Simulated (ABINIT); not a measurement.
Computed results, one entry a study.

```
ZrSe2 (P-3m1): zone-centre phonons
1.0
     3.69507    0.00000    0.00000
    -1.84754    3.20003    0.00000
     0.00000    0.00000    5.94760
Zr Se
1 2
Direct
  0.00000 0.00000 0.00000
  0.33333 0.66667 0.26604
  0.66667 0.33333 0.73396
# method: DFT LDA, scalar-relativistic, plane waves, JTH PAW pseudopotentials
# program: ABINIT 10.8.3
# settings of one run: cutoff 18 Ha, 9×9×4 k-mesh, nonlocal form spherical harmonics, Gaussian occupations, smearing width 0.001 Ha, q point (0, 0, 0), tolvrs 1.00e-10
# notes: The database entry behind the starting cell differs from later determinations by our own check (c about 0.8 % long). The gap is closed at this level, which can be the usual underestimate of semilocal functionals and leaves polar modes without their LO-TO splitting; the narrow smearing kept for a small-gap crystal asks for a denser k mesh than was used.
# space group after relaxation: P-3m1
# volume per atom: 23.4 Å³
# highest optical zone-centre mode (no LO-TO term): 252.2 cm⁻¹
# lowest optical zone-centre mode: 112.3 cm⁻¹
# imaginary optical modes at the zone centre (no q mesh in this session): none
```

Wall times in the study that this comes from, which may hold more runs than are used here (ABINIT, LDA, ZrSe2, 3 atoms), on shared hosts:

| run | k-mesh | cutoff | hardware | runs | wall time |
| --- | --- | --- | --- | --- | --- |
| single point | 6×6×4 | 18 Ha | 4 MPI ranks of Arm Neoverse N1 | 1 | 17 s |
| relax cell and atoms | 9×9×4 | 24 Ha | 4 MPI ranks of Arm Neoverse N1 | 1 | 9.1 min |
| single point | 9×9×4 | 18 Ha | 4 MPI ranks of Arm Neoverse N1 | 1 | 38 s |
| zone-centre linear response | 9×9×4 | 18 Ha | 4 MPI ranks of Arm Neoverse N1 | 1 | 4.6 min |
| zone-centre analysis | 9×9×4 | 18 Ha | 1 thread of Arm Neoverse N1 | 2 | 0.53 to 0.55 s each |

Each time is that of one step. Some steps read the files of earlier runs, which need not all be listed here.

[Host names and launcher messages were left out of these logs when they were recorded.]

[Logs are printed without paths, hosts, clocks, repeated set-up lines and the standing remarks that a program may print on its own settings, such as how far it seeks lower states.]

[Hosts, paths, dates, database ids (printed as entryN), source tags and the programs' standing remarks are cut or masked in the printed files.]
